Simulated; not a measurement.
## Li2Si2O5 (Ccc2): the host for defect calculations

Aim: the runs on the perfect crystal Li2Si2O5 (Ccc2) that a defect calculation needs first.

Method: plane-wave PAW DFT, PBEsol; single point of the host's primitive cell on a dense mesh, in the first sound run; inputs show where later runs differ.

Report form: the programs' logs are mostly left out.

## (1) The starting structure

The structure is orthorhombic, space group Ccc2 (No. 37). Conventional cell: a = 5.826 Å, b = 14.671 Å, c = 4.790 Å, α = 90.00°, β = 90.00°, γ = 90.00°. Nearest to Li lie 4 O at 1.93 to 2.04 Å. Nearest to Si lie 4 O at 1.59 to 1.66 Å. Nearest to O lie 1 Si at 1.59 Å and 3 Li at 1.93 to 1.94 Å. O has 2 Si at 1.62 Å nearest. O has 2 Si at 1.66 Å and 1 Li at 2.04 Å nearest. Farther neighbours and most contacts between anions are not listed.

## (2) Primitive cell on a dense mesh

A dense mesh gives the host's converged energy, against which the supercell's sampling is tested.

Contents of dense/input.yaml:

```yaml
crystal:
  lattice:
    - [2.9130292257, -7.3354851534, 0.0]
    - [2.9130292257, 7.3354851534, 0.0]
    - [0.0, 0.0, 4.7897075273]
  atoms:
    - { symbol: Li, position: [0.7904240901, 0.9053991025, 0.4036826019] }
    - { symbol: Li, position: [0.9053991025, 0.7904240901, 0.9036826019] }
    - { symbol: Li, position: [0.0946008975, 0.2095759099, 0.9036826019] }
    - { symbol: Li, position: [0.2095759099, 0.0946008975, 0.4036826019] }
    - { symbol: Si, position: [0.5081633274, 0.8036609935, 0.9064150424] }
    - { symbol: Si, position: [0.4918366726, 0.1963390065, 0.9064150424] }
    - { symbol: Si, position: [0.1963390065, 0.4918366726, 0.4064150424] }
    - { symbol: Si, position: [0.8036609935, 0.5081633274, 0.4064150424] }
    - { symbol: O, position: [0.0972429832, 0.2392626611, 0.5011121539] }
    - { symbol: O, position: [0.2392626611, 0.0972429832, 0.0011121539] }
    - { symbol: O, position: [0.0, 0.5, 0.4655477723] }
    - { symbol: O, position: [0.9027570168, 0.7607373389, 0.5011121539] }
    - { symbol: O, position: [0.5, 0.0, 0.9655477723] }
    - { symbol: O, position: [0.7320310463, 0.4577096403, 0.0696836557] }
    - { symbol: O, position: [0.4577096403, 0.7320310463, 0.5696836557] }
    - { symbol: O, position: [0.5422903597, 0.2679689537, 0.5696836557] }
    - { symbol: O, position: [0.2679689537, 0.5422903597, 0.0696836557] }
    - { symbol: O, position: [0.7607373389, 0.9027570168, 0.0011121539] }
basis:
  ecutwfc: 420
  xc_grid: 2
hamiltonian:
  xc: pbesol
kpoints:
  mp_grid: { grid: [5, 5, 6] }
scf:
  occupations: { method: fermi_dirac, width: 0.01 }
  max_iter: 80
```

Launch:

```sh
dft run input.yaml --threads 4 --pin off --max-ram 15073MiB --backend cpu --events-out ev --progress --plain --runs-dir out
```

The job ended after 8.8 s (4 threads of Arm Neoverse V1, shared host; peak memory 0.73 GiB).

## (3) Self-consistent run

This step: plane-wave PAW DFT, PBEsol; single point of the defect-free supercell, a test of its k-points.

System of this step: Li2Si2O5 (Ccc2). The cell holds 216 atoms: 48 Li, 48 Si and 120 O. Its edges and angles: a = 11.652 Å, b = 14.671 Å, c = 14.369 Å, α = 90.0°, β = 90.0°, γ = 90.0°.

Contents of pristine.sampling/input.yaml:

```yaml
crystal:
  lattice:
    - [-11.6521169028, 0.0, 0.0]
    - [0.0, 14.6709703069, 0.0]
    - [0.0, 0.0, -14.3691225819]
  atoms:
    - { symbol: Li, position: [0.0760442019, 0.0574875062, 0.198772466] }
    - { symbol: Li, position: [0.3260442018, 0.5574875062, 0.198772466] }
    - { symbol: Li, position: [0.0760442019, 0.9425124938, 0.0321057994] }
    - { symbol: Li, position: [0.3260442018, 0.4425124938, 0.0321057994] }
    - { symbol: Li, position: [0.1739557982, 0.5574875062, 0.0321057994] }
    - { symbol: Li, position: [0.4239557982, 0.0574875062, 0.0321057994] }
    - { symbol: Li, position: [0.1739557982, 0.4425124938, 0.198772466] }
    - { symbol: Li, position: [0.4239557982, 0.9425124938, 0.198772466] }
    - { symbol: Si, position: [0.1720439198, 0.1477488331, 0.0311949859] }
    - { symbol: Si, position: [0.4220439198, 0.6477488331, 0.0311949859] }
    - { symbol: Si, position: [0.0779560802, 0.3522511669, 0.0311949859] }
    - { symbol: Si, position: [0.3279560802, 0.8522511669, 0.0311949859] }
    - { symbol: Si, position: [0.0779560802, 0.6477488331, 0.1978616525] }
    - { symbol: Si, position: [0.3279560802, 0.1477488331, 0.1978616525] }
    - { symbol: Si, position: [0.1720439198, 0.8522511669, 0.1978616525] }
    - { symbol: Si, position: [0.4220439198, 0.3522511669, 0.1978616525] }
    - { symbol: O, position: [0.1658735889, 0.5710098389, 0.1662959487] }
    - { symbol: O, position: [0.4158735889, 0.0710098389, 0.1662959487] }
    - { symbol: O, position: [0.1658735889, 0.4289901611, 0.3329626154] }
    - { symbol: O, position: [0.4158735889, 0.9289901611, 0.3329626154] }
    - { symbol: O, position: [0.125, 0.75, 0.1781507426] }
    - { symbol: O, position: [0.375, 0.25, 0.1781507426] }
    - { symbol: O, position: [0.0841264111, 0.9289901611, 0.1662959487] }
    - { symbol: O, position: [0.3341264111, 0.4289901611, 0.1662959487] }
    - { symbol: O, position: [0.125, 0.25, 0.0114840759] }
    - { symbol: O, position: [0.375, 0.75, 0.0114840759] }
    - { symbol: O, position: [0.2025648284, 0.862839297, 0.3101054481] }
    - { symbol: O, position: [0.4525648284, 0.362839297, 0.3101054481] }
    - { symbol: O, position: [0.2025648284, 0.137160703, 0.1434387814] }
    - { symbol: O, position: [0.4525648284, 0.637160703, 0.1434387814] }
[... 180 atom lines left out ...]
    - { symbol: O, position: [0.5474351716, 0.362839297, 0.8101054481] }
    - { symbol: O, position: [0.7974351716, 0.862839297, 0.8101054481] }
    - { symbol: O, position: [0.5474351716, 0.637160703, 0.9767721148] }
    - { symbol: O, position: [0.7974351716, 0.137160703, 0.9767721148] }
    - { symbol: O, position: [0.5841264111, 0.0710098389, 0.999629282] }
    - { symbol: O, position: [0.8341264111, 0.5710098389, 0.999629282] }
basis:
  ecutwfc: 420
  xc_grid: 2
hamiltonian:
  xc: pbesol
kpoints:
  mp_grid: { grid: [1, 1, 1] }
scf:
  occupations: { method: fermi_dirac, width: 0.01 }
  max_iter: 80
```

It took 46 s on 4 threads; peak memory 4 GiB.

This step gave:

```
energy over dense mesh : 6.79e-5 eV/atom
```

## (4) Defect free supercell relaxed from its symmetric sites

This cell, the one that will hold the defects, is built from the relaxed host. Its coarser k-points can move the atoms a little, so it is relaxed from the symmetric sites, as the reference for the test of stability.

This step: plane-wave PAW DFT, PBEsol; relaxation of the defect-free supercell from its symmetric sites.

pristine.symmetric/input.yaml, as its differences from pristine.sampling/input.yaml of step 3:

```diff
@@ -53 +53,12 @@
   max_iter: 80
+output:
+  forces: true
+relax:
+  f_tol: 0.01
+  max_steps: 60
+  escape_saddle: false
+checkpoint:
+  write: "../pristine.symmetric.run"
+  compress: false
+  write_wavefunctions: false
+  write_every: 100000
```

The job ended after 83 s (4 threads; peak memory 4.1 GiB; 5.4 min of CPU time).

No atom moved by 0.005 Å in the relaxation.

## (5) Defect free supercell relaxed from displaced atoms

This step: plane-wave PAW DFT, PBEsol; relaxation of the defect-free supercell from random displacements, a test of the host's stability.

pristine.rattled/input.yaml, as its differences from pristine.symmetric/input.yaml of step 4:

```diff
@@ -57,6 +57,6 @@
   f_tol: 0.01
-  max_steps: 60
-  escape_saddle: false
+  max_steps: 120
+  random_displacement: { amplitude: 0.08, seed: 57 }
 checkpoint:
-  write: "../pristine.symmetric.run"
+  write: "../pristine.rattled.run"
   compress: false
```

Wall time 4 min (4 threads); peak memory 4.2 GiB; 16 min of CPU time.

The steps of the relaxation:

| step | energy less that of the first step (eV) | largest force component (eV/Å) |
| --- | --- | --- |
| 1 | 0.0000 | 8.7081 |
| 2 | -10.9785 | 4.6601 |
| 3 | -18.1918 | 0.2728 |
| 4 | -18.2880 | 0.0142 |
| 5 | -18.2895 | 0.0034 |

The relaxation ends 85 meV an atom lower than the displaced start, with a largest force component of 0.0034 eV/Å.

## (6) Summary of results

```
supercell relaxed in its symmetry less the displaced and relaxed one : 0.000 eV
energy an atom at the zone centre alone less that on the dense mesh  : 0.000 eV
```

**Reading.** Step 5: The energy fell by 18.290 eV from the randomly displaced start; the atoms end within 0.005 Å of the sites as typed, once the mean shift is taken out. The displaced cell ends within 0.01 eV of the symmetric one relaxed in its symmetry, so no lower structure shows in this supercell. All at zero temperature.

[Logs are printed without paths, hosts, clocks, repeated set-up lines and the standing remarks that a program may print on its own settings, such as how far it seeks lower states.]

[Hosts, paths, dates, database ids (printed as entryN), source tags and the programs' standing remarks are cut or masked in the printed files.]

[Runs of the host that timed out are not shown.]

[For some hosts the program warned that the k-mesh of the response run may be too coarse for force constants and the static dielectric constant; such warnings are not always shown.]
